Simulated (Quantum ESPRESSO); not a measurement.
## Carriers in ScHO2

Aim: where do the bands of ScHO2 have their extrema, how heavy are electrons and holes, and what Seebeck coefficient follows?

Method: DFT PBEsol, scalar-relativistic, plane waves, PseudoDojo norm-conserving pseudopotentials, in Quantum ESPRESSO 7.5.

**1. Starting point**

The structure is trigonal, space group R-3m (No. 166). The conventional cell has a = 3.233 Å, b = 3.233 Å, c = 13.593 Å, α = 90.00°, β = 90.00°, γ = 120.00°. Sc has 6 O at 2.14 Å nearest. Nearest to H lie 2 O at 1.22 Å. Nearest to O lie 1 H at 1.22 Å and 3 Sc at 2.14 Å. Farther neighbours and most contacts between anions are not listed.

**2. A first look on a coarse mesh**

A cheap first run: it tells metal from semiconductor and sets the mesh and the occupations of what follows.

probe.in

```
 &control
    calculation='scf',
    prefix='x',
    outdir='./tmp',
    pseudo_dir='./pseudo',
    tprnfor=.true.,
    tstress=.true.,
    verbosity='high',
 /
 &system
    ibrav=0,
    nat=4,
    ntyp=3,
    ecutwfc=84.0,
    occupations='smearing',
    smearing='gaussian',
    degauss=0.01,
 /
 &electrons
    conv_thr=1.0d-07,
    mixing_beta=0.7,
    electron_maxstep=100,
 /
ATOMIC_SPECIES
 Sc     44.9559  Sc.upf
 H       1.0080  H.upf
 O      15.9990  O.upf
CELL_PARAMETERS angstrom
     1.616588939    0.933338059    4.530924000
    -1.616588939    0.933338059    4.530924000
     0.000000000   -1.866676118    4.530924000
ATOMIC_POSITIONS crystal
 Sc     0.000000000   0.000000000   0.000000000
 H      0.500000000   0.500000000   0.500000000
 O      0.589701000   0.589701000   0.589701000
 O      0.410299000   0.410299000   0.410299000
K_POINTS automatic
 6 6 6 0 0 0
```

Command:

```sh
> OMP_NUM_THREADS=1 mpirun -n 4 pw.x -nk 4 -in probe.in > probe.out
```

Log:

```text
Program PWSCF v.7.5

     This program is part of the open-source Quantum ESPRESSO suite
     for quantum simulation of materials; please cite
         "P. Giannozzi et al., J. Phys.:Condens. Matter 21 395502 (2009);
         "P. Giannozzi et al., J. Phys.:Condens. Matter 29 465901 (2017);
         "P. Giannozzi et al., J. Chem. Phys. 152 154105 (2020);
     in publications or presentations arising from this work. More details at

     Message from routine setup:
     using ibrav=0 with symmetry is DISCOURAGED, use correct ibrav instead

     G-vector sticks info
     --------------------
     sticks:   dense  smooth     PW     G-vecs:    dense   smooth      PW
     Sum        1419    1419    433                28705    28705    4905

     Using Slab Decomposition

     bravais-lattice index     =            0
     lattice parameter (alat)  =       9.2604  a.u.
     unit-cell volume          =     276.8045 (a.u.)^3
     number of atoms/cell      =            4
     number of atomic types    =            3
     number of electrons       =        24.00
     number of Kohn-Sham states=           16
     kinetic-energy cutoff     =      84.0000  Ry
     charge density cutoff     =     336.0000  Ry
     scf convergence threshold =      1.0E-07
     mixing beta               =       0.7000
     number of iterations used =            8  plain     mixing
     Exchange-correlation= PBESOL
                           (   1   4  10   8   0   0   0)

     celldm(1)=   9.260381  celldm(2)=   0.000000  celldm(3)=   0.000000
     celldm(4)=   0.000000  celldm(5)=   0.000000  celldm(6)=   0.000000

     crystal axes: (cart. coord. in units of alat)
               a(1) = (   0.329890   0.190462   0.924606 )
               a(2) = (  -0.329890   0.190462   0.924606 )
               a(3) = (   0.000000  -0.380925   0.924606 )

     reciprocal axes: (cart. coord. in units 2 pi/alat)
               b(1) = (  1.515655  0.875064  0.360514 )
               b(2) = ( -1.515655  0.875064  0.360514 )
               b(3) = (  0.000000 -1.750128  0.360514 )

     PseudoPot. # 1 for Sc read from file:
     ./pseudo/Sc.upf
     Pseudo is Norm-conserving + core correction, Zval = 11.0
     Using radial grid of 1642 points,  6 beta functions with:
                l(1) =   0
                l(2) =   0
                l(3) =   1
                l(4) =   1
                l(5) =   2
                l(6) =   2

     PseudoPot. # 2 for H  read from file:
     ./pseudo/H.upf
     Pseudo is Norm-conserving, Zval =  1.0
     Using radial grid of 1180 points,  3 beta functions with:
                l(1) =   0
                l(2) =   0
                l(3) =   1

     PseudoPot. # 3 for O  read from file:
     ./pseudo/O.upf
     Pseudo is Norm-conserving + core correction, Zval =  6.0
     Using radial grid of  936 points,  5 beta functions with:
                l(1) =   0
                l(2) =   0
                l(3) =   1
                l(4) =   1
                l(5) =   2

     atomic species   valence    mass     pseudopotential
     Sc               11.00    44.95590     Sc( 1.00)
     H                 1.00     1.00800     H ( 1.00)
     O                 6.00    15.99900     O ( 1.00)

     12 Sym. Ops., with inversion, found

                                    s                        frac. trans.

      isym =  1     identity

 cryst.   s( 1) = (     1          0          0      )
                  (     0          1          0      )
                  (     0          0          1      )

 cart.    s( 1) = (  1.0000000  0.0000000 -0.0000000 )
                  (  0.0000000  1.0000000 -0.0000000 )
                  ( -0.0000000  0.0000000  1.0000000 )

      isym =  2     180 deg rotation - cart. axis [1,0,0]

 cryst.   s( 2) = (     0         -1          0      )
                  (    -1          0          0      )
                  (     0          0         -1      )

 cart.    s( 2) = (  1.0000000 -0.0000000  0.0000000 )
                  (  0.0000000 -1.0000000  0.0000000 )
                  ( -0.0000000 -0.0000000 -1.0000000 )

      isym =  3     120 deg rotation - cryst. axis [0,0,1]

 cryst.   s( 3) = (     0          1          0      )
                  (     0          0          1      )
                  (     1          0          0      )

 cart.    s( 3) = ( -0.5000000 -0.8660254 -0.0000000 )
                  (  0.8660254 -0.5000000 -0.0000000 )
                  ( -0.0000000 -0.0000000  1.0000000 )

      isym =  4     120 deg rotation - cryst. axis [0,0,-1]

 cryst.   s( 4) = (     0          0          1      )
                  (     1          0          0      )
                  (     0          1          0      )

 cart.    s( 4) = ( -0.5000000  0.8660254 -0.0000000 )
                  ( -0.8660254 -0.5000000 -0.0000000 )
                  (  0.0000000 -0.0000000  1.0000000 )

      isym =  5     180 deg rotation - cryst. axis [0,1,0]

 cryst.   s( 5) = (    -1          0          0      )
[...]
cart.    s( 5) = ( -0.5000000 -0.8660254  0.0000000 )
[...]
isym =  6     180 deg rotation - cryst. axis [1,1,0]

 cryst.   s( 6) = (     0          0         -1      )
[...]
cart.    s( 6) = ( -0.5000000  0.8660254  0.0000000 )
[...]
isym =  7     inversion

 cryst.   s( 7) = (    -1          0          0      )
[...]
cart.    s( 7) = ( -1.0000000 -0.0000000  0.0000000 )
[...]
isym =  8     inv. 180 deg rotation - cart. axis [1,0,0]

 cryst.   s( 8) = (     0          1          0      )
[...]
cart.    s( 8) = ( -1.0000000  0.0000000 -0.0000000 )
[...]
isym =  9     inv. 120 deg rotation - cryst. axis [0,0,1]

 cryst.   s( 9) = (     0         -1          0      )
[...]
cart.    s( 9) = (  0.5000000  0.8660254  0.0000000 )
[...]
isym = 10     inv. 120 deg rotation - cryst. axis [0,0,-1]

 cryst.   s(10) = (     0          0         -1      )
[...]
cart.    s(10) = (  0.5000000 -0.8660254  0.0000000 )
[...]
isym = 11     inv. 180 deg rotation - cryst. axis [0,1,0]

 cryst.   s(11) = (     1          0          0      )
                  (     0          0          1      )
                  (     0          1          0      )

 cart.    s(11) = (  0.5000000  0.8660254 -0.0000000 )
                  (  0.8660254 -0.5000000 -0.0000000 )
                  ( -0.0000000 -0.0000000  1.0000000 )

[...]
occupation numbers
[...]
k = 0.0000 1.1668-0.0601 (  3603 PWs)   bands (ev):

[...]
occupation numbers
[...]
k = 0.0000 0.8751-0.0000 (  3616 PWs)   bands (ev):

[...]
k = 0.0000 0.5834 0.0601 (  3609 PWs)   bands (ev):

[...]
k =-0.2526-0.1458 0.3004 (  3576 PWs)   bands (ev):

[...]
k =-0.2526 1.3126 0.0000 (  3597 PWs)   bands (ev):

[...]
k =-0.2526 1.0209 0.0601 (  3604 PWs)   bands (ev):

[...]
k =-0.2526 0.7292 0.1202 (  3607 PWs)   bands (ev):

[...]
k = 1.0104 0.5834-0.3004 (  3591 PWs)   bands (ev):

[...]
k = 1.0104 0.2917-0.2403 (  3606 PWs)   bands (ev):

[...]
k = 1.0104-0.0000-0.1803 (  3608 PWs)   bands (ev):

[...]
occupation numbers
[...]
k = 0.7578 0.4375-0.1803 (  3582 PWs)   bands (ev):

[...]
occupation numbers
[...]
k = 0.0000-0.0000 0.3605 (  3592 PWs)   bands (ev):

[...]
occupation numbers
[...]
k = 0.0000 1.4584 0.0601 (  3594 PWs)   bands (ev):

[...]
occupation numbers
[...]
k = 0.0000 1.1668 0.1202 (  3599 PWs)   bands (ev):

[...]
occupation numbers
[...]
k = 1.2630 0.7292-0.2403 (  3585 PWs)   bands (ev):

[...]
occupation numbers
[...]
k = 1.2630 0.4375-0.1803 (  3590 PWs)   bands (ev):

   -41.3286 -20.2198 -20.1445 -19.9764 -10.9800  -9.9703   0.6141   3.3881
     3.5961   3.7820   4.6652   4.9479  10.5111  10.8692  11.5594  12.3538

     occupation numbers
     1.0000   1.0000   1.0000   1.0000   1.0000   1.0000   1.0000   1.0000
     1.0000   1.0000   1.0000   1.0000   0.0000   0.0000   0.0000   0.0000

          k = 0.0000 0.0000-0.5408 (  3588 PWs)   bands (ev):

   -41.3647 -20.2418 -19.8860 -19.8860 -10.8337 -10.5391   1.1867   3.1521
     3.2677   3.2677   5.6626   5.6626  10.5952  10.5952  11.3929  12.8734

     occupation numbers
     1.0000   1.0000   1.0000   1.0000   1.0000   1.0000   1.0000   1.0000
     1.0000   1.0000   1.0000   1.0000   0.0000   0.0000   0.0000   0.0000

     the Fermi energy is     7.5618 ev

!    total energy              =    -164.19631302 Ry
     estimated scf accuracy    <       0.00000002 Ry
     smearing contrib. (-TS)   =      -0.00000000 Ry
     internal energy E=F+TS    =    -164.19631302 Ry

     The total energy is F=E-TS. E is the sum of the following terms:
     one-electron contribution =     -67.04788931 Ry
     hartree contribution      =      44.04104674 Ry
     xc contribution           =     -33.32418433 Ry
     ewald contribution        =    -107.86528613 Ry

     convergence has been achieved in  10 iterations

     Forces acting on atoms (cartesian axes, Ry/au):

     atom    1 type  1   force =     0.00000000    0.00000000    0.00000000
     atom    2 type  2   force =     0.00000000   -0.00000000   -0.00000000
     atom    3 type  3   force =    -0.00000000   -0.00000000    0.00826782
     atom    4 type  3   force =     0.00000000   -0.00000000   -0.00826782
     The non-local contrib.  to forces
     atom    1 type  1   force =     0.00000000    0.00000000    0.00000000
     atom    2 type  2   force =     0.00000000    0.00000000    0.00000000
     atom    3 type  3   force =     0.00000000   -0.00000000   -0.11608327
     atom    4 type  3   force =    -0.00000000    0.00000000    0.11608327
     The ionic contribution  to forces
     atom    1 type  1   force =    -0.00000000   -0.00000000   -0.00000000
     atom    2 type  2   force =     0.00000000    0.00000000    0.00000000
     atom    3 type  3   force =     0.00000000   -0.00000000   -6.39804833
     atom    4 type  3   force =     0.00000000    0.00000000    6.39804833
     The local contribution  to forces
     atom    1 type  1   force =     0.00000000   -0.00000000    0.00000000
     atom    2 type  2   force =    -0.00000000   -0.00000000   -0.00000000
     atom    3 type  3   force =    -0.00000000   -0.00000000    6.51838543
     atom    4 type  3   force =     0.00000000    0.00000000   -6.51838543
     The core correction contribution to forces
[...]
The Hubbard contrib.    to forces
     atom    1 type  1   force =     0.00000000    0.00000000    0.00000000
     atom    2 type  2   force =     0.00000000    0.00000000    0.00000000
     atom    3 type  3   force =     0.00000000    0.00000000    0.00000000
     atom    4 type  3   force =     0.00000000    0.00000000    0.00000000
     The SCF correction term to forces
     atom    1 type  1   force =     0.00000000    0.00000000    0.00000000
     atom    2 type  2   force =     0.00000000    0.00000000   -0.00000000
     atom    3 type  3   force =    -0.00000000   -0.00000000   -0.00007916
     atom    4 type  3   force =     0.00000000    0.00000000    0.00007916

     Total force =     0.011692     Total SCF correction =     0.000112

     Computing stress (Cartesian axis) and pressure

          total   stress  (Ry/bohr**3)                   (kbar)     P=      -58.73
  -0.00038803   0.00000000   0.00000000          -57.08        0.00        0.00
   0.00000000  -0.00038803  -0.00000000            0.00      -57.08       -0.00
   0.00000000  -0.00000000  -0.00042161            0.00       -0.00      -62.02

     kinetic stress (kbar)  28720.06     -0.00      0.00
                               -0.00  28720.06      0.00
                                0.00     -0.00  27825.41

     local   stress (kbar) -18750.95     -0.00     -0.00
                               -0.00 -18750.95     -0.00
                               -0.00     -0.00   6094.37

     nonloc. stress (kbar)  -1621.45      0.00     -0.00
                                0.00  -1621.45      0.00
                               -0.00      0.00  -1441.11

     hartree stress (kbar)  11359.97     -0.00      0.00
                               -0.00  11359.97      0.00
                                0.00      0.00    685.24

     exc-cor stress (kbar)  -1514.58     -0.00     -0.00
                               -0.00  -1514.58      0.00
                               -0.00      0.00  -1508.09

     corecor stress (kbar)  -3632.94     -0.00      0.00
                               -0.00  -3632.94     -0.00
                                0.00     -0.00  -3628.26

     ewald   stress (kbar) -14617.19      0.00      0.00
                                0.00 -14617.19      0.00
                                0.00      0.00 -28089.57

     hubbard stress (kbar)      0.00      0.00      0.00
                                0.00      0.00      0.00
                                0.00      0.00      0.00

     DFT-D   stress (kbar)      0.00      0.00      0.00
[...]
XDM     stress (kbar)      0.00      0.00      0.00
[...]
dft-nl  stress (kbar)      0.00      0.00      0.00
                                0.00      0.00      0.00
                                0.00      0.00      0.00

     TS-vdW  stress (kbar)      0.00      0.00      0.00
                                0.00      0.00      0.00
                                0.00      0.00      0.00

     MDB     stress (kbar)      0.00      0.00      0.00
                                0.00      0.00      0.00
                                0.00      0.00      0.00

     3D-RISM stress (kbar)      0.00      0.00      0.00
                                0.00      0.00      0.00
                                0.00      0.00      0.00

     Writing all to output data dir ./tmp/x.save/ :
     XML data file, charge density, pseudopotentials, collected wavefunctions

   JOB DONE.
```

It took 19 s on 4 MPI ranks of Arm Neoverse V1, shared host; peak memory 0.1 GiB; 76 s of CPU time.

Numbers from this step:

* free energy: -2234.0046 eV
* energy per atom: -558.5012 eV
* volume per atom: 10.25 Å³
* pressure: -5.873 GPa
* gap on the ground-state mesh: 4.012 eV

Force by atom:

```tsv
atom	x (eV/Å)	y (eV/Å)	z (eV/Å)	size
Sc1	0.000	0.000	0.000	0.000
H2	0.000	0.000	0.000	0.000
O3	0.000	0.000	0.213	0.213
O4	0.000	0.000	-0.213	0.213
```

The cell starts stretched (-5.9 GPa), and the mesh shows a gap of 4.01 eV.

(Part 1 of 6 ends here.)

[Launcher and loader lines and one remark on files are left out of these logs.]

[Logs are printed without paths, hosts, clocks, repeated set-up lines and the standing remarks that a program may print on its own settings, such as how far it seeks lower states.]

[Hosts, paths, dates, database ids (printed as entryN), source tags and the programs' standing remarks are cut or masked in the printed files.]
